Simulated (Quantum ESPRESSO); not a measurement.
# Phonon transport in SrCl2 (Fm-3m) with pw.x and phono3py, part 4 of 5

Aim: the lattice thermal conductivity of SrCl2, from forces on displaced supercells.

Measurements to reproduce:
- thermal conductivity 2.3 W/m/K near room temperature (given in “Predicting the lattice thermal conductivity of solids by solving the Boltzmann transport equation: AFLOW - AAPL an automated, accurate and efficient framework”, 2017, arXiv:1611.05481)

Quantum ESPRESSO 7.5; DFT LDA, scalar-relativistic, plane waves, GBRV ultrasoft pseudopotentials.

So far. Step 3 (Finding the static equilibrium): After the last step pw.x solved the final cell once more on a basis chosen for it, which moves the energy without moving the atoms. Step 4 (Self-consistent run): On a basis chosen for the relaxed cell the pressure is -0.005 GPa, small enough for phonons. The relaxed cell has a = 6.799 Å (conventional setting).

### Step 5. Born charges and dielectric tensor

In a polar crystal the Born charges and ε∞ give the long-range dipole term that a finite supercell misses. They are those of this k-mesh and were not tested on a denser one; where the gap is small they converge slowly, and the LO modes with them.

The input, ph.in:

```
phonons
&INPUTPH
  prefix = 'x'
  outdir = './tmp'
  fildyn = 'x.dyn'
  tr2_ph = 1.0d-18
  epsil  = .true.
/
0.000000000 0.000000000 0.000000000
```

The input, scf.in:

```
&CONTROL
  calculation = 'scf'
  prefix      = 'x'
  outdir      = './tmp'
  pseudo_dir  = './pseudo'
  tprnfor     = .true.
  tstress     = .true.
/
&SYSTEM
  ibrav       = 0
  nat         = 3
  ntyp        = 2
  ecutwfc     = 40.0
  ecutrho     = 240.0
  occupations = 'fixed'
  nbnd        = 14
/
&ELECTRONS
  conv_thr         = 1.0d-12
  mixing_beta      = 0.7
  electron_maxstep = 100
/
ATOMIC_SPECIES
 Sr     87.6200  Sr.upf
 Cl     35.4500  Cl.upf
CELL_PARAMETERS angstrom
     0.000000000    3.399473373    3.399473373
     3.399473373    0.000000000    3.399473373
     3.399473373    3.399473373    0.000000000
ATOMIC_POSITIONS crystal
 Sr     0.000000000   0.000000000   0.000000000
 Cl     0.250000000   0.250000000   0.250000000
 Cl     0.750000000   0.750000000   0.750000000
K_POINTS automatic
 8 8 8 0 0 0
```

Run with:

```console
$ OMP_NUM_THREADS=1 mpirun -n 8 ph.x -nk 8 -in ph.in > ph.out
```

The program printed:

```text
[banner, memory and clock lines left out]
Program PHONON v.7.5

     ./tmp/x.save/

     IMPORTANT: XC functional enforced from input :
     Exchange-correlation= PZ
                           (   1   1   0   0   0   0   0)
     Any further DFT definition will be discarded
     Please, verify this is what you really want

     G-vector sticks info

     Check: negative core charge=   -0.000003

     negative rho (up, down):  9.375E-02 0.000E+00
     Reading collected, re-writing distributed wavefunctions in ./tmp/

     Number and degeneracy of irreps per q-point
       N         xq(1)         xq(2)         xq(3)   N irreps
       1   0.000000000   0.000000000   0.000000000       3
        3   3   3

     Calculation of q =    0.0000000   0.0000000   0.0000000

     phonons

     bravais-lattice index     =            0
     lattice parameter (alat)  =       9.0850  a.u.
     unit-cell volume          =     530.2266 (a.u.)^3
     number of atoms/cell      =            3
     number of atomic types    =            2
     kinetic-energy cut-off    =      40.0000  Ry
     charge density cut-off    =     240.0000  Ry
     convergence threshold     =      1.0E-18
     beta                      =       0.7000
     number of iterations used =            4
     Exchange-correlation= PZ
                           (   1   1   0   0   0   0   0)

     celldm(1)=    9.08501  celldm(2)=    0.00000  celldm(3)=    0.00000
     celldm(4)=    0.00000  celldm(5)=    0.00000  celldm(6)=    0.00000

     crystal axes: (cart. coord. in units of alat)
               a(1) = (  0.0000  0.7071  0.7071 )
               a(2) = (  0.7071  0.0000  0.7071 )
               a(3) = (  0.7071  0.7071  0.0000 )

     reciprocal axes: (cart. coord. in units 2 pi/alat)
               b(1) = ( -0.7071  0.7071  0.7071 )
               b(2) = (  0.7071 -0.7071  0.7071 )
               b(3) = (  0.7071  0.7071 -0.7071 )

     Atoms inside the unit cell:

     Cartesian axes

     site n.  atom      mass           positions (alat units)
        1  Sr     87.6200   tau(    1) = (    0.00000    0.00000    0.00000  )
        2  Cl     35.4500   tau(    2) = (    0.35355    0.35355    0.35355  )
        3  Cl     35.4500   tau(    3) = (    1.06066    1.06066    1.06066  )

     Computing dynamical matrix for
                    q = (   0.0000000   0.0000000   0.0000000 )

     49 Sym.Ops. (with q -> -q+G )

     G cutoff =  501.7675  (  33319 G-vectors)     FFT grid: ( 45, 45, 45)
     G cutoff =  334.5117  (  18149 G-vectors)  smooth grid: ( 40, 40, 40)
     number of k points=    29
                       cart. coord. in units 2pi/alat
        k(    1) = (   0.0000000   0.0000000   0.0000000), wk =   0.0039062
        k(    2) = (   0.0883883   0.0883883  -0.0883883), wk =   0.0312500
        k(    3) = (   0.1767767   0.1767767  -0.1767767), wk =   0.0312500
        k(    4) = (   0.2651650   0.2651650  -0.2651650), wk =   0.0312500
        k(    5) = (  -0.3535534  -0.3535534   0.3535534), wk =   0.0156250
        k(    6) = (   0.1767767   0.0000000   0.0000000), wk =   0.0234375
        k(    7) = (   0.2651650   0.0883883  -0.0883883), wk =   0.0937500
        k(    8) = (   0.3535534   0.1767767  -0.1767767), wk =   0.0937500
        k(    9) = (  -0.2651650  -0.4419417   0.4419417), wk =   0.0937500
        k(   10) = (  -0.1767767  -0.3535534   0.3535534), wk =   0.0937500
        k(   11) = (  -0.0883883  -0.2651650   0.2651650), wk =   0.0937500
        k(   12) = (   0.0000000  -0.1767767   0.1767767), wk =   0.0468750
        k(   13) = (   0.3535534   0.0000000   0.0000000), wk =   0.0234375
        k(   14) = (   0.4419417   0.0883883  -0.0883883), wk =   0.0937500
        k(   15) = (  -0.1767767  -0.5303301   0.5303301), wk =   0.0937500
        k(   16) = (  -0.0883883  -0.4419417   0.4419417), wk =   0.0937500
[...]
k(   22) = (   0.3535534   0.1767767   0.0000000), wk =   0.0937500
        k(   23) = (  -0.2651650  -0.4419417   0.6187184), wk =   0.1875000
        k(   24) = (  -0.1767767  -0.3535534   0.5303301), wk =   0.0937500
        k(   25) = (  -0.1767767  -0.5303301   0.7071068), wk =   0.0937500
        k(   26) = (  -0.0883883  -0.4419417   0.6187184), wk =   0.1875000
        k(   27) = (   0.0000000  -0.3535534   0.5303301), wk =   0.0937500
        k(   28) = (  -0.7071068   0.1767767  -0.0000000), wk =   0.0468750
        k(   29) = (  -0.7071068   0.3535534   0.0000000), wk =   0.0234375

     PseudoPot. # 1 for Sr read from file:
     ./pseudo/Sr.upf
     Pseudo is Ultrasoft + core correction, Zval = 10.0
     Using radial grid of  883 points,  6 beta functions with:
                l(1) =   0
                l(2) =   0
                l(3) =   1
                l(4) =   1
                l(5) =   2
                l(6) =   2
     Q(r) pseudized with  6 coefficients,  rinner =    1.400   1.400   1.400
                                                       1.400   1.400

     PseudoPot. # 2 for Cl read from file:
     ./pseudo/Cl.upf
     Pseudo is Ultrasoft + core correction, Zval =  7.0
     Using radial grid of  909 points,  6 beta functions with:
                l(1) =   0
                l(2) =   0
                l(3) =   1
                l(4) =   1
                l(5) =   2
                l(6) =   2
     Q(r) pseudized with  8 coefficients,  rinner =    1.300   1.300   1.300
                                                       1.300   1.300

     Mode symmetry, O_h (m-3m)  point group:

     Electric field:
     Dielectric constant
     Born effective charges as d Force / d E

     Atomic displacements:
     There are    3 irreducible representations

     Representation     1      3 modes -  To be done

     Representation     2      3 modes -  To be done

     Representation     3      3 modes -  To be done

     Alpha used in Ewald sum =   2.3000

     negative rho (up, down):  9.375E-02 0.000E+00

     Electric Fields Calculation

      thresh= 1.000E-02 alpha_mix =  0.700 |ddv_scf|^2 =  1.108E-07

      thresh= 3.329E-05 alpha_mix =  0.700 |ddv_scf|^2 =  1.077E-08

      thresh= 1.038E-05 alpha_mix =  0.700 |ddv_scf|^2 =  1.405E-10

      thresh= 1.185E-06 alpha_mix =  0.700 |ddv_scf|^2 =  7.933E-12

      thresh= 2.817E-07 alpha_mix =  0.700 |ddv_scf|^2 =  1.710E-13

      thresh= 4.135E-08 alpha_mix =  0.700 |ddv_scf|^2 =  1.352E-16

      thresh= 1.163E-09 alpha_mix =  0.700 |ddv_scf|^2 =  6.155E-18

      thresh= 2.481E-10 alpha_mix =  0.700 |ddv_scf|^2 =  6.823E-20

     End of electric fields calculation

          Dielectric constant in cartesian axis

          (       3.132210203       0.000000000       0.000000000 )
          (       0.000000000       3.132210203       0.000000000 )
          (       0.000000000       0.000000000       3.132210203 )

          Effective charges (d Force / dE) in cartesian axis without acoustic sum rule applied (asr)

           atom    1  Sr    Mean Z*:        2.48754
      Ex  (        2.48754       -0.00000       -0.00000 )
      Ey  (       -0.00000        2.48754       -0.00000 )
      Ez  (       -0.00000       -0.00000        2.48754 )
           atom    2  Cl    Mean Z*:       -1.24444
      Ex  (       -1.24444       -0.00000        0.00000 )
      Ey  (       -0.00000       -1.24444       -0.00000 )
      Ez  (        0.00000       -0.00000       -1.24444 )
           atom    3  Cl    Mean Z*:       -1.24444
      Ex  (       -1.24444       -0.00000       -0.00000 )
      Ey  (       -0.00000       -1.24444        0.00000 )
      Ez  (       -0.00000        0.00000       -1.24444 )

          Effective charges Sum: Mean:       -0.00134
             -0.00134       -0.00000       -0.00000
             -0.00000       -0.00134       -0.00000
              0.00000       -0.00000       -0.00134

          Effective charges (d Force / dE) in cartesian axis with asr applied:
           atom    1  Sr    Mean Z*:        2.48798
      E*x (        2.48798        0.00000       -0.00000 )
      E*y (       -0.00000        2.48798       -0.00000 )
      E*z (       -0.00000       -0.00000        2.48798 )
           atom    2  Cl    Mean Z*:       -1.24399
      E*x (       -1.24399        0.00000        0.00000 )
      E*y (        0.00000       -1.24399        0.00000 )
      E*z (        0.00000       -0.00000       -1.24399 )
           atom    3  Cl    Mean Z*:       -1.24399
      E*x (       -1.24399       -0.00000       -0.00000 )
      E*y (       -0.00000       -1.24399        0.00000 )
      E*z (        0.00000        0.00000       -1.24399 )

     Representation #   1 modes #   1   2   3

     Self-consistent Calculation

      thresh= 1.000E-02 alpha_mix =  0.700 |ddv_scf|^2 =  3.567E-07

      thresh= 5.973E-05 alpha_mix =  0.700 |ddv_scf|^2 =  8.853E-08

      thresh= 2.975E-05 alpha_mix =  0.700 |ddv_scf|^2 =  1.881E-10

      thresh= 1.372E-06 alpha_mix =  0.700 |ddv_scf|^2 =  3.237E-12

      thresh= 1.799E-07 alpha_mix =  0.700 |ddv_scf|^2 =  1.252E-14

      thresh= 1.119E-08 alpha_mix =  0.700 |ddv_scf|^2 =  2.183E-17

      thresh= 4.673E-10 alpha_mix =  0.700 |ddv_scf|^2 =  4.669E-19

     End of self-consistent calculation

     Convergence has been achieved

     Representation #   2 modes #   4   5   6

     Self-consistent Calculation

      thresh= 1.000E-02 alpha_mix =  0.700 |ddv_scf|^2 =  1.315E-07

[...]
End of self-consistent calculation

     Convergence has been achieved

     Representation #   3 modes #   7   8   9

     Self-consistent Calculation

      thresh= 1.000E-02 alpha_mix =  0.700 |ddv_scf|^2 =  3.502E-07

      thresh= 5.917E-05 alpha_mix =  0.700 |ddv_scf|^2 =  3.822E-08

      thresh= 1.955E-05 alpha_mix =  0.700 |ddv_scf|^2 =  3.278E-10

      thresh= 1.811E-06 alpha_mix =  0.700 |ddv_scf|^2 =  1.426E-11

      thresh= 3.776E-07 alpha_mix =  0.700 |ddv_scf|^2 =  3.636E-13

      thresh= 6.030E-08 alpha_mix =  0.700 |ddv_scf|^2 =  8.799E-16

      thresh= 2.966E-09 alpha_mix =  0.700 |ddv_scf|^2 =  1.306E-17

      thresh= 3.614E-10 alpha_mix =  0.700 |ddv_scf|^2 =  1.465E-19

     End of self-consistent calculation

     Convergence has been achieved

     Number of q in the star =    1
     List of q in the star:
          1   0.000000000   0.000000000   0.000000000

          Dielectric constant in cartesian axis

          (       3.132210203       0.000000000       0.000000000 )
          (       0.000000000       3.132210203       0.000000000 )
          (       0.000000000       0.000000000       3.132210203 )

          Effective charges (d Force / dE) in cartesian axis without acoustic sum rule applied (asr)

           atom    1  Sr    Mean Z*:        2.48754
      Ex  (        2.48754       -0.00000       -0.00000 )
      Ey  (       -0.00000        2.48754       -0.00000 )
      Ez  (       -0.00000       -0.00000        2.48754 )
           atom    2  Cl    Mean Z*:       -1.24444
      Ex  (       -1.24444       -0.00000        0.00000 )
      Ey  (       -0.00000       -1.24444       -0.00000 )
      Ez  (        0.00000       -0.00000       -1.24444 )
           atom    3  Cl    Mean Z*:       -1.24444
      Ex  (       -1.24444       -0.00000       -0.00000 )
      Ey  (       -0.00000       -1.24444        0.00000 )
      Ez  (       -0.00000        0.00000       -1.24444 )

          Effective charges Sum: Mean:       -0.00134
             -0.00134       -0.00000       -0.00000
             -0.00000       -0.00134       -0.00000
              0.00000       -0.00000       -0.00134

          Effective charges (d Force / dE) in cartesian axis with asr applied:
           atom    1  Sr    Mean Z*:        2.48798
      E*x (        2.48798        0.00000       -0.00000 )
      E*y (       -0.00000        2.48798       -0.00000 )
      E*z (       -0.00000       -0.00000        2.48798 )
           atom    2  Cl    Mean Z*:       -1.24399
      E*x (       -1.24399        0.00000        0.00000 )
      E*y (        0.00000       -1.24399        0.00000 )
      E*z (        0.00000       -0.00000       -1.24399 )
           atom    3  Cl    Mean Z*:       -1.24399
      E*x (       -1.24399       -0.00000       -0.00000 )
      E*y (       -0.00000       -1.24399        0.00000 )
      E*z (        0.00000        0.00000       -1.24399 )

     Diagonalizing the dynamical matrix

     q = (    0.000000000   0.000000000   0.000000000 )

 **************************************************************************
     freq (    1) =      -0.166716 [THz] =      -5.561053 [cm-1]
     freq (    2) =      -0.166716 [THz] =      -5.561053 [cm-1]
     freq (    3) =      -0.166716 [THz] =      -5.561053 [cm-1]
     freq (    4) =       4.659755 [THz] =     155.432692 [cm-1]
     freq (    5) =       4.659755 [THz] =     155.432692 [cm-1]
     freq (    6) =       4.659755 [THz] =     155.432692 [cm-1]
     freq (    7) =       5.743020 [THz] =     191.566530 [cm-1]
     freq (    8) =       5.743020 [THz] =     191.566530 [cm-1]
     freq (    9) =       5.743020 [THz] =     191.566530 [cm-1]
 **************************************************************************

     Mode symmetry, O_h (m-3m)  point group:

     freq (   1-   3) =         -5.6  [cm-1]   --> T_1u G_15  G_4- I
     freq (   4-   6) =        155.4  [cm-1]   --> T_1u G_15  G_4- I
     freq (   7-   9) =        191.6  [cm-1]   --> T_2g G_25' G_5+ R
```

Elapsed: 2.1 min, on 8 MPI ranks of Arm Neoverse V2, shared host.

ε∞:

```
3.13 0.00 0.00
0.00 3.13 0.00
0.00 0.00 3.13
```

Born charge (rows field, columns displacement), before the sum rule (e), principal values of the symmetric part by kind of site:

```csv
atom,atoms with these values,low,middle,high,mean
Sr1,1,2.49,2.49,2.49,2.49
Cl2,2,-1.24,-1.24,-1.24,-1.24
```

In full for Cl2:

```
-1.24  0.00  0.00
 0.00 -1.24  0.00
 0.00  0.00 -1.24
```

The Born charges sum to zero within 0.0013 e; the rest is removed before use. Acoustic frequencies in this log differ from zero by the error of the sum rule, which ph.x does not impose.

(Part 4 of 5 ends here.)

[Logs are printed without paths, hosts, clocks, repeated set-up lines and the standing remarks that a program may print on its own settings, such as how far it seeks lower states.]

[Hosts, paths, dates, database ids (printed as entryN), source tags and the programs' standing remarks are cut or masked in the printed files.]

[A step with changed settings may run another functional than the one named; its input shows which.]

[Of the runs on displaced cells, only some may be shown.]
